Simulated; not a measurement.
## The substitutional impurity Zr_Al in AlN (F-43m) at charge 0

How does the lattice of AlN (F-43m) respond to Zr_Al at charge 0, and which states lie at the filling edge? The model is a cell of 54 host atoms with 1 Al taken out and 1 Zr put in.

Program: an electronic-structure code. Level of theory: plane-wave PAW DFT, r2SCAN; relaxation and single points of a defect supercell. Results are calculated unless marked as measured.

## Step 1: Set-up

The cell holds 54 atoms: 26 Al, 27 N and 1 Zr. Cell: a = 9.269 Å, b = 9.269 Å, c = 9.269 Å, α = 60.0°, β = 60.0°, γ = 60.0°. It derives from AlN (space group F-43m). Nearest the centre at fractional (0.333, 0.667, 0.667): Zr35 at 0.00 Å, N34 at 1.89 Å, N30 at 1.89 Å, N18 at 1.89 Å, N36 at 1.89 Å, Al23 at 3.09 Å, Al31 at 3.09 Å, Al5 at 3.09 Å.

As a file:

```xyz
54
Lattice="0.0000 6.5542 6.5542 6.5542 0.0000 6.5542 6.5542 6.5542 0.0000" Properties=species:S:1:pos:R:3 pbc="T T T"
Al    0.0000    0.0000    0.0000
N     1.0924    1.0924    1.0924
Al    2.1847    2.1847    0.0000
N     3.2771    3.2771    1.0924
Al    4.3695    4.3695    0.0000
N     5.4618    5.4618    1.0924
Al    2.1847    0.0000    2.1847
N     3.2771    1.0924    3.2771
Al    4.3695    2.1847    2.1847
N     5.4618    3.2771    3.2771
Al    6.5542    4.3695    2.1847
N     7.6466    5.4618    3.2771
Al    4.3695    0.0000    4.3695
N     5.4618    1.0924    5.4618
Al    6.5542    2.1847    4.3695
N     7.6466    3.2771    5.4618
Al    8.7389    4.3695    4.3695
N     9.8313    5.4618    5.4618
Al    0.0000    2.1847    2.1847
N     1.0924    3.2771    3.2771
Al    2.1847    4.3695    2.1847
N     3.2771    5.4618    3.2771
Al    4.3695    6.5542    2.1847
N     5.4618    7.6466    3.2771
Al    2.1847    2.1847    4.3695
N     3.2771    3.2771    5.4618
Al    4.3695    4.3695    4.3695
N     5.4618    5.4618    5.4618
Al    6.5542    6.5542    4.3695
N     7.6466    7.6466    5.4618
Al    4.3695    2.1847    6.5542
N     5.4618    3.2771    7.6466
Al    6.5542    4.3695    6.5542
N     7.6466    5.4618    7.6466
Zr    8.7389    6.5542    6.5542
N     9.8313    7.6466    7.6466
Al    0.0000    4.3695    4.3695
N     1.0924    5.4618    5.4618
Al    2.1847    6.5542    4.3695
N     3.2771    7.6466    5.4618
Al    4.3695    8.7389    4.3695
N     5.4618    9.8313    5.4618
Al    2.1847    4.3695    6.5542
N     3.2771    5.4618    7.6466
Al    4.3695    6.5542    6.5542
N     5.4618    7.6466    7.6466
Al    6.5542    8.7389    6.5542
N     7.6466    9.8313    7.6466
Al    4.3695    4.3695    8.7389
N     5.4618    5.4618    9.8313
Al    6.5542    6.5542    8.7389
N     7.6466    7.6466    9.8313
Al    8.7389    8.7389    8.7389
N     9.8313    9.8313    9.8313
```

The host's dielectric constants go in as inputs: 4.64 for the electrons alone, 8.51 with the ions, computed on the host (DFPT, PBEsol, on the r2SCAN cell), and a cell off the functional's own equilibrium shifts the ionic part.

The cell's shortest repeat is 9.3 Å.

The run is spin-polarised, with the moment locked to 1 μB.

## Step 2: Geometry, r2SCAN

Random displacements of about 0.05 Å break the site symmetry at the start, so that the relaxation can reach a distorted minimum if there is one. Forces are taken at one point at (¼, ¼, ¼). The electron count is odd, so at least one spin is unpaired; this run locks the moment at 1 μB.

Input file q0_M1.relax/input.yaml:

```yaml
crystal:
  lattice:
    - [0.0, 2.18472995, 2.18472995]
    - [2.18472995, 0.0, 2.18472995]
    - [2.18472995, 2.18472995, 0.0]
  atoms:
    - { symbol: Al, position: [0.0, 0.0, 0.0] }
    - { symbol: "N", position: [0.25, 0.25, 0.25] }
  supercell: [3, 3, 3]
  defects: [{ substitution: { at: 34, symbol: Zr } }]
basis:
  ecutwfc: 500
  xc_grid: 2
hamiltonian:
  xc: r2scan
  pseudopotentials: { kind: paw, paw: { folder: soft_1 } }
kpoints:
  mp_grid: { grid: [1, 1, 1], shift: [0.25, 0.25, 0.25] }
magnetization:
  spin_polarized: true
  initial_magnetization: 1
  spin_locking: { lock_magnetization: hard }
scf:
  occupations: { method: fixed }
  max_iter: 80
output:
  forces: true
  charged_corrections: { epsilon: 4.64, static_epsilon: 8.51 }
relax:
  f_tol: 0.02
  max_steps: 80
  random_displacement: { amplitude: 0.05, seed: 5742 }
checkpoint:
  write: "../q0_M1.relax.run"
  compress: false
  write_wavefunctions: true
  write_every: 100000
```

The run is started by

```sh
dft run input.yaml --threads 4 --pin off --max-ram 7536MiB --backend cpu --events-out ev --progress --plain --runs-dir out
```

Numbers of over 12 decimals in the logs are rounded to 6 here.

Log:

```text
[... repeated set-up lines and file paths are left out, and long positions are rounded to six places ...]
Warning: This run holds its total moment fixed (magnetization.spin_locking.lock_magnetization: hard) and mixes its density by anderson or broyden (scf.mixing.algorithm, typed or taken by auto). [...]
Engine: dft, aarch64-unknown-linux-gnu
Pseudopotentials: kind: paw
Pseudopotential: Al, paw, valence charge 3, recommended cutoff 500 eV (meta_gga), soft_1/Al.paw
Pseudopotential: N, paw, valence charge 5, recommended cutoff 500 eV (meta_gga), soft_1/N.paw
Pseudopotential: Zr, paw, valence charge 12, recommended cutoff 500 eV (meta_gga), soft_1/Zr.paw
Functional definition: r2SCAN
  parameter k0 = 0.174
  parameter k1 = 0.065
  parameter a1 = 4.9479
  exchange = r2scan_x(k0 = k0, k1 = k1, a1 = a1)
  correlation = r2scan_c
Crystal: 54 atoms, lattice volume = 563.102 Å³
Basis set: ecut = 500 eV, 14331 PW (Γ), exchange–correlation on 144×144×144 points (8 copies of the dense FFT grid, shifted against one another)
Bands: 167, of which v1, the nominal top of the filled ones, is band 113 counted from 1 (112 counted from 0)
Symmetry: 1 space group operations
k-points: 1
Non-local potential: Al, projectors of the file, l = 0: 2, l = 1: 2, l = 2: 1
Non-local potential: N, projectors of the file, l = 0: 2, l = 1: 2, l = 2: 1
Non-local potential: Zr, projectors of the file, l = 0: 3, l = 1: 2, l = 2: 2, l = 3: 1
PAW form: soft (Blöchl's): semilocal exchange-correlation on the pseudo side does not see the compensation charge
PAW frozen core: Al, regenerated for the run's functional (the file was generated under x = pbe(κ = 0.804, μ = 0.219515), c = pbe(β = 0.066725))
PAW frozen core: N, regenerated for the run's functional (the file was generated under x = pbe(κ = 0.804, μ = 0.219515), c = pbe(β = 0.066725))
PAW frozen core: Zr, regenerated for the run's functional (the file was generated under x = pbe(κ = 0.804, μ = 0.219515), c = pbe(β = 0.066725))
PAW one-centre angular grid: Al, 302 points (default); XC on 160 Gauss nodes
PAW one-centre angular grid: N, 302 points (default); XC on 160 Gauss nodes
PAW one-centre angular grid: Zr, 590 points (default); XC on 160 Gauss nodes
Initial density: superposition of atomic densities (chi_scale 0.1, normalization cell, long waves kept (reshape's long-wave potential 0.20 eV rms))
Starting moments: Σ|m| = 1 μB on 54 of 54 sites
Initial wavefunctions: pseudopotential atomic-orbital guess
Functional: x = r2scan, c = r2scan; τ floored in thin density (d = 2e-4 eV/Å³)
SCF iter   1: F=—  HF=-28745.313752 eV  |F-HF|=—  |Δ(HF+E_count)|=         —  Δρ=6.86e-2 (↑6.86e-2 ↓6.80e-2)  dr2=1.41e2  dr2_τ=3.85e0  dr2_m=2.16e-1  M=1.000 μB ∫|m|=1.010 μB  β_m=1.20  ethr=3.10e-3  ⟨swp⟩=5.0  Hψ=1090  notcnv=0  defer=100
preconditioner: auto → Resta (q_TF=auto, 2.341 Å⁻¹)  ε∞=3.4  [insulator: Δε(μ)=0.068 eV  Ē_g=14.906 eV  n_scr=112 (ndim 8)  ℏωp=23.1 eV  f_vac=0.000  ε∞_Penn≈3.4]
spin=Collinear: Resta preconditioning applied to the charge; magnetization (m = ρ↑ − ρ↓) channel mixes plain (no charge-response kernel on spin).
SCF iter   2: F=—  HF=-28717.986117 eV  |F-HF|=—  |Δ(HF+E_count)|=    2.73e1  Δρ=3.66e-2 (↑3.59e-2 ↓3.66e-2)  dr2=4.12e1  dr2_τ=2.76e-1  dr2_m=1.51e-2  M=1.000 μB ∫|m|=1.083 μB  β_m=1.20  ethr=3.10e-3  ⟨swp⟩=3.0  Hψ=592  notcnv=0  defer=102  κ⁻¹=1.0e0(r=1)
SCF iter   3: F=—  HF=-28712.857493 eV  |F-HF|=—  |Δ(HF+E_count)|=    5.13e0  Δρ=1.81e-2 (↑1.81e-2 ↓1.76e-2)  dr2=4.08e0  dr2_τ=6.14e-2  dr2_m=5.45e-2  M=1.000 μB ∫|m|=1.136 μB  β_m=1.20  ethr=3.10e-3  ⟨swp⟩=4.0  Hψ=837  notcnv=0  defer=104  κ⁻¹=7.6e-2(r=2)
SCF iter   4: F=—  HF=-28713.504290 eV  |F-HF|=—  |Δ(HF+E_count)|=   6.47e-1  Δρ=1.26e-2 (↑1.25e-2 ↓1.26e-2)  dr2=1.88e0  dr2_τ=2.56e-2  dr2_m=2.00e-3  M=1.000 μB ∫|m|=1.163 μB  β_m=1.20  ethr=1.81e-3  ⟨swp⟩=2.0  Hψ=576  notcnv=0  defer=104  κ⁻¹=5.9e-3(r=3)
SCF iter   5: F=—  HF=-28713.649570 eV  |F-HF|=—  |Δ(HF+E_count)|=   1.45e-1  Δρ=3.02e-3 (↑2.97e-3 ↓3.02e-3)  dr2=1.50e-1  dr2_τ=2.29e-3  dr2_m=4.16e-3  M=1.000 μB ∫|m|=1.207 μB  β_m=1.20  ethr=8.36e-4  ⟨swp⟩=2.5  Hψ=399  notcnv=0  defer=104  κ⁻¹=1.4e-3(r=4)
SCF iter   6: F=—  HF=-28713.707735 eV  |F-HF|=—  |Δ(HF+E_count)|=   5.82e-2  Δρ=1.49e-3 (↑1.49e-3 ↓1.28e-3)  dr2=5.75e-2  dr2_τ=3.19e-4  dr2_m=5.73e-4  M=1.000 μB ∫|m|=1.164 μB  β_m=1.20  ethr=6.68e-5  ⟨swp⟩=3.0  Hψ=439  notcnv=0  defer=105  κ⁻¹=2.0e-4(r=5)
SCF iter   7: F=—  HF=-28713.713129 eV  |F-HF|=—  |Δ(HF+E_count)|=   5.39e-3  Δρ=9.48e-4 (↑9.48e-4 ↓8.53e-4)  dr2=2.83e-2  dr2_τ=1.06e-4  dr2_m=1.40e-4  M=1.000 μB ∫|m|=1.158 μB  β_m=1.20  ethr=2.55e-5  ⟨swp⟩=3.5  Hψ=439  notcnv=0  defer=105  κ⁻¹=7.9e-5(r=6)
SCF iter   8: F=—  HF=-28713.716218 eV  |F-HF|=—  |Δ(HF+E_count)|=   3.09e-3  Δρ=5.26e-4 (↑4.97e-4 ↓5.26e-4)  dr2=1.00e-2  dr2_τ=2.74e-5  dr2_m=7.29e-5  M=1.000 μB ∫|m|=1.163 μB  β_m=1.20  ethr=1.26e-5  ⟨swp⟩=3.5  Hψ=438  notcnv=0  defer=105  κ⁻¹=2.8e-5(r=7)
SCF iter   9: F=—  HF=-28713.716956 eV  |F-HF|=—  |Δ(HF+E_count)|=   7.37e-4  Δρ=3.27e-4 (↑3.27e-4 ↓2.85e-4)  dr2=3.62e-3  dr2_τ=1.09e-5  dr2_m=2.53e-5  M=1.000 μB ∫|m|=1.155 μB  β_m=1.20  ethr=4.46e-6  ⟨swp⟩=2.5  Hψ=521  notcnv=0  defer=105  κ⁻¹=8.2e-6(r=8)
SCF iter  10: F=—  HF=-28713.716909 eV  |F-HF|=—  |Δ(HF+E_count)|=   4.73e-5  Δρ=1.71e-4 (↑1.57e-4 ↓1.71e-4)  dr2=8.46e-4  dr2_τ=3.46e-6  dr2_m=1.30e-5  M=1.000 μB ∫|m|=1.156 μB  β_m=1.20  ethr=1.61e-6  ⟨swp⟩=2.0  Hψ=507  notcnv=0  defer=105  κ⁻¹=1.1e-5(r=8)
SCF iter  11: F=—  HF=-28713.717104 eV  |F-HF|=—  |Δ(HF+E_count)|=   1.95e-4  Δρ=7.43e-5 (↑7.43e-5 ↓7.00e-5)  dr2=1.62e-4  dr2_τ=8.40e-7  dr2_m=7.00e-6  M=1.000 μB ∫|m|=1.157 μB  β_m=1.20  ethr=3.76e-7  ⟨swp⟩=2.5  Hψ=462  notcnv=0  defer=105  κ⁻¹=5.1e-5(r=8)
SCF iter  12: F=—  HF=-28713.717144 eV  |F-HF|=—  |Δ(HF+E_count)|=   3.96e-5  Δρ=6.17e-5 (↑6.17e-5 ↓4.57e-5)  dr2=1.22e-4  dr2_τ=3.57e-7  dr2_m=3.37e-6  M=1.000 μB ∫|m|=1.157 μB  β_m=1.20  ethr=7.20e-8  ⟨swp⟩=2.5  Hψ=451  notcnv=0  defer=105  κ⁻¹=1.1e-5(r=8)
SCF iter  13: F=—  HF=-28713.717151 eV  |F-HF|=—  |Δ(HF+E_count)|=   7.78e-6  Δρ=4.44e-5 (↑4.44e-5 ↓3.52e-5)  dr2=6.46e-5  dr2_τ=1.78e-7  dr2_m=9.98e-7  M=1.000 μB ∫|m|=1.157 μB  β_m=1.20  ethr=5.44e-8  ⟨swp⟩=2.0  Hψ=462  notcnv=0  defer=105  κ⁻¹=5.4e-5(r=8)
SCF iter  14: F=—  HF=-28713.717155 eV  |F-HF|=—  |Δ(HF+E_count)|=   3.07e-6  Δρ=2.33e-5 (↑2.33e-5 ↓2.22e-5)  dr2=1.43e-5  dr2_τ=6.55e-8  dr2_m=2.21e-7  M=1.000 μB ∫|m|=1.158 μB  β_m=1.20  ethr=2.87e-8  ⟨swp⟩=2.5  Hψ=463  notcnv=0  defer=105  κ⁻¹=8.6e-5(r=8)
[...]
greatest PAW one-centre occupation: 1.008 electrons in one spin orbital (limit 2), on the Zr atom at site 34 (counted from 0), in its partial waves of l = 0
relax step   1: F+E_penalty+E_count = -28713.71716248 eV  Δ(F+E_penalty+E_count) = +0.000e0 eV  max|allowed force component| = 4.130e0 eV/Å  Δτ_max = 0.0000 Å  (18 SCF iters, dr2 threshold 1.00e-5 eV, accepted)
[... the SCF cycles and remarks between the steps are left out from here to the last step ...]
relax step   2: F+E_penalty+E_count = -28716.61192630 eV  Δ(F+E_penalty+E_count) = -2.895e0 eV  max|allowed force component| = 1.799e0 eV/Å  Δτ_max = 0.1656 Å  (13 SCF iters, dr2 threshold 1.00e-4 eV, accepted)
relax step   3: F+E_penalty+E_count = -28716.78824960 eV  Δ(F+E_penalty+E_count) = -1.763e-1 eV  max|allowed force component| = 3.023e0 eV/Å  Δτ_max = 0.1307 Å  (8 SCF iters, dr2 threshold 1.00e-4 eV, accepted)
relax step   4: F+E_penalty+E_count = -28717.50521528 eV  Δ(F+E_penalty+E_count) = -7.170e-1 eV  max|allowed force component| = 4.723e-1 eV/Å  Δτ_max = 0.0920 Å  (8 SCF iters, dr2 threshold 1.00e-4 eV, accepted)
relax step   5: F+E_penalty+E_count = -28717.53336967 eV  Δ(F+E_penalty+E_count) = -2.815e-2 eV  max|allowed force component| = 1.155e-1 eV/Å  Δτ_max = 0.0286 Å  (7 SCF iters, dr2 threshold 1.39e-5 eV, accepted)
relax step   6: F+E_penalty+E_count = -28717.53723079 eV  Δ(F+E_penalty+E_count) = -3.861e-3 eV  max|allowed force component| = 6.890e-2 eV/Å  Δτ_max = 0.0089 Å  (7 SCF iters, dr2 threshold 8.34e-7 eV, accepted)
relax step   7: F+E_penalty+E_count = -28717.53805593 eV  Δ(F+E_penalty+E_count) = -8.251e-4 eV  max|allowed force component| = 4.770e-2 eV/Å  Δτ_max = 0.0052 Å  (8 SCF iters, accepted)
relax step   8: F+E_penalty+E_count = -28717.53835521 eV  Δ(F+E_penalty+E_count) = -2.993e-4 eV  max|allowed force component| = 1.136e-2 eV/Å  Δτ_max = 0.0057 Å  (6 SCF iters, dr2 threshold 8.10e-7 eV, accepted)
iter 1 solved again at ethr=6.90e-11 eV; its pass at ethr=3.10e-3 eV (dr2=1.55e-7 eV) is discarded
SCF iter   1: F=—  HF=-28717.538355 eV  |F-HF|=—  |Δ(HF+E_count)|=         —  Δρ=3.36e-6 (↑3.36e-6 ↓3.12e-6)  dr2=1.55e-7  dr2_τ=2.00e-9  dr2_m=1.83e-9  M=1.000 μB ∫|m|=1.086 μB  β_m=1.20  ethr=6.90e-11  ⟨swp⟩=1.0  Hψ=786  notcnv=0  defer=92
SCF iter   2: F=-28717.538355 eV  HF=-28717.538355 eV  |F-HF|=4.40e-8  |Δ(HF+E_count)|=   4.46e-8  Δρ=2.46e-6 (↑2.46e-6 ↓2.37e-6)  dr2=9.13e-8  dr2_τ=9.59e-10  dr2_m=1.65e-10  M=1.000 μB ∫|m|=1.086 μB  ethr=4.44e-11  ⟨swp⟩=2.0  Hψ=917  notcnv=0
SCF 9 converged in 2 iterations: F = -28717.538355 eV  dr2 = 9.13e-8
relax step   9: F+E_penalty+E_count = -28717.53835523 eV  Δ(F+E_penalty+E_count) = -1.915e-8 eV  max|allowed force component| = 1.133e-2 eV/Å  Δτ_max = 0.0000 Å  (2 SCF iters, accepted)
NSCF: frozen V_eff on 1 k-points
the band table was solved once a step of the walk had ended and its energy, with any forces and stress, was formed, with the checks that follow a solve (1924 applications of the Hamiltonian). They found nothing against the state; [...]
iter 1 solved again at ethr=4.05e-11 eV; its pass at ethr=3.10e-3 eV (dr2=9.12e-8 eV) is discarded
SCF iter   1: F=—  HF=-28717.538355 eV  |F-HF|=—  |Δ(HF+E_count)|=         —  Δρ=2.46e-6 (↑2.46e-6 ↓2.37e-6)  dr2=9.12e-8  dr2_τ=9.59e-10  dr2_m=1.66e-10  M=1.000 μB ∫|m|=1.086 μB  β_m=1.20  ethr=4.05e-11  ⟨swp⟩=1.0  Hψ=934  notcnv=0
SCF iter   2: F=-28717.538355 eV  HF=-28717.538355 eV  |F-HF|=2.91e-8  |Δ(HF+E_count)|=   2.29e-8  Δρ=1.86e-6 (↑1.86e-6 ↓1.82e-6)  dr2=5.47e-8  dr2_τ=5.45e-10  dr2_m=2.28e-11  M=1.000 μB ∫|m|=1.086 μB  ethr=4.05e-11  ⟨swp⟩=3.0  Hψ=679  notcnv=0
SCF 10 converged in 2 iterations: F = -28717.538355 eV  dr2 = 5.47e-8
NSCF: frozen V_eff on 1 k-points
the band table was solved once a step of the walk had ended and its energy, with any forces and stress, was formed, with the checks that follow a solve (1290 applications of the Hamiltonian). They found nothing against the state; [...]
SCF converged after 2 iterations
Stability not checked: this state was not tested for a lower state beside it, because the mixer in use, unlike msr1, does not test its closes by its own steps (another_mixer; see scf.mixing.algorithm and scf.lower_state_search)
Magnetization: 1.0000 μB (113.0000 up, 112.0000 down)
Absolute magnetization: 1.0903 μB (∫|ρ↑−ρ↓|, with the PAW one-centre terms)
Spin contamination: 0.0034 ħ² per cell (⟨S²⟩ above its minimum at these occupations)
Per-site moments (μB) at R_I (Å): [(0.00126607, 0.770130), (0.00144931, 0.777232), (0.00121729, 0.772182), [... 51 left out ...]
Free energy (F): -28717.538355 eV
Harris-Foulkes:  -28717.538355 eV  (|F-HF|=2.91e-8)
Internal energy: -28717.538355 eV  (E = F + TS)
E sigma→0 (E₀):  -28717.538355 eV
Fermi energy:    10.746336 (↑ 10.746336, ↓ 7.057481) eV
--- Per-component energies (eV) ---
  E_band       = 217.642813
  E_kinetic    = 4575.214316
  E_local      = -6593.538315  (includes V_loc(G=0)·N_el)
  E_nonlocal   = 1243.528744
  E_hartree    = 2465.483340
  E_xc         = -2718.049099
  E_vxc        = -3359.233875  (∫ρ·V_xc dr)
  E_paw        = -18843.306874  (= ΣΔE_a)
  E_vpaw       = -759.752357  (= ΣTr[D̂ρ^β])
  E_aug_tail   = -0.000155  (compensation charges beyond the density's cutoff)
  E_vtau       = 180.457784  (kinetic-family band-sum trace: ∫τ·v_τ [+ j·A + Jᵃ·Aᵃ] dr)
  E_ewald      = -8844.344511
  E_core_change = -2.525802  (= ΣΔE_core)
  E_smearing   = -0.000000  (= −TS)
  E_closure    = 0.000000  (closes the sum)
  Σ components = -28717.538355   (vs F -28717.538355, Δ=0.00e0)
--- Forces (eV/Å), atoms counted from 1 ---
  atom   1  Al    -0.00128796    -0.00006169     0.00148914
  atom   2  N     -0.00008602     0.00004813     0.00017343
  [... 2 atoms left out ...]
  atom   5  Al     0.00528333    -0.00585280    -0.00644367
  [... 7 atoms left out ...]
  atom  13  Al     0.00102337    -0.00299683     0.00069570
  [... 4 atoms left out ...]
  atom  18  N      0.00465943    -0.00764282    -0.00148683
  [... 4 atoms left out ...]
  atom  23  Al    -0.00233143     0.00703552    -0.00088036
  [... 6 atoms left out ...]
  atom  30  N     -0.00558823     0.00205524     0.00521251
  atom  31  Al    -0.00028496    -0.00285937    -0.00056743
  [... 2 atoms left out ...]
  atom  34  N      0.00015569     0.00266774    -0.00408629
  atom  35  Zr     0.00439536    -0.00228495    -0.00555114
  atom  36  N      0.00759677     0.00627928     0.01134667
  [... 16 atoms left out ...]
  atom  53  Al     0.00295241    -0.00698745    -0.00247973
  [... 1 atom left out ...]
  max |Σ_I F_I| component: 2.72e-3 eV/Å
--- Band table (eV) ---
  k-point 0 ↑: bands = ["-41.0397", "-18.7673", "-18.7561", "-18.5886", [... 159 left out ...] "18.5058", "18.5317", "18.6136", "18.7616"]
  k-point 0 ↓: bands = ["-40.9171", "-18.6777", "-18.6701", "-18.3509", [... 159 left out ...] "18.5202", "18.5630", "18.7561", "18.7913"]
--- Relaxed structure (9 steps of the walk, 9 accepted, 0 SCFs on fresh bases) ---
  F+E_penalty+E_count = -28717.53835523 eV   max|allowed force component| = 1.133e-2 eV/Å
  atoms:
    - { symbol: Al, position: [-0.001247, 0.001947, 0.000416] }
    - { symbol: N, position: [0.083708, 0.083351, 0.083792] }
    [... 2 atoms left out ...]
    - { symbol: Al, position: [0.006589, 0.001355, 0.662984] }
    [... 7 atoms left out ...]
    - { symbol: Al, position: [-0.005223, 0.665503, 0.006552] }
    [... 4 atoms left out ...]
    - { symbol: N, position: [0.060797, 0.752864, 0.761187] }
    [... 4 atoms left out ...]
    - { symbol: Al, position: [0.328785, 0.001528, 0.662636] }
    [... 6 atoms left out ...]
    - { symbol: N, position: [0.422796, 0.396892, 0.756842] }
    - { symbol: Al, position: [0.333470, 0.665904, 0.005613] }
    [... 2 atoms left out ...]
    - { symbol: N, position: [0.427552, 0.753281, 0.393968] }
    - { symbol: Zr, position: [0.329705, 0.676928, 0.662748] }
    - { symbol: N, position: [0.426056, 0.752455, 0.759713] }
    [... 16 atoms left out ...]
    - { symbol: Al, position: [0.671989, 0.665829, 0.667254] }
    [... 1 atom left out ...]
```

The job ended after 2.6 min (4 threads of Arm Neoverse V2, shared host; peak memory 1.9 GiB).

Relaxation path:

```tsv
step	energy less that of the first step (eV)	largest force component (eV/Å)
1	0.0000	4.1296
2	-2.8948	1.7987
3	-3.0711	3.0233
4	-3.7881	0.4723
5	-3.8162	0.1155
6	-3.8201	0.0689
7	-3.8209	0.0477
8	-3.8212	0.0114
9	-3.8212	0.0113
```

The atoms that moved most (Å, from the sites as typed, ahead of the random displacement, the mean shift of all atoms taken out):

```tsv
atom	dx	dy	dz	length
N34	-0.130	-0.079	0.093	0.178
N18	0.089	-0.076	-0.129	0.174
N36	0.077	0.124	0.078	0.165
N30	-0.088	0.083	-0.089	0.150
Zr35	0.039	-0.051	0.044	0.078
Al23	-0.019	-0.058	-0.020	0.064
Al5	-0.018	0.018	0.052	0.058
Al21	0.053	0.015	-0.016	0.057
```

The largest force component ends at 0.0113 eV/Å, within the tolerance of 0.02 eV/Å. The energy fell by 3.82 eV, counted from the randomly displaced start.

Neighbours of Zr35 at the end:

```tsv
atom	distance (Å)
N34	2.037
N36	2.038
N18	2.038
N30	2.119
Al21	3.001
Al5	3.001
Al23	3.004
Al33	3.134
Al17	3.137
Al51	3.142
Al53	3.143
Al31	3.145
Al13	3.147
```

(Part 1 of 2 ends here.)

[Logs are printed without paths, hosts, clocks, repeated set-up lines and the standing remarks that a program may print on its own settings, such as how far it seeks lower states.]

[Hosts, paths, dates, database ids (printed as entryN), source tags and the programs' standing remarks are cut or masked in the printed files.]

[A defect's name tells the site on which it was built; relaxed atoms can leave that site.]

[For some hosts the program warned that the k-mesh of the response run may be too coarse for force constants and the static dielectric constant; such warnings are not shown here.]
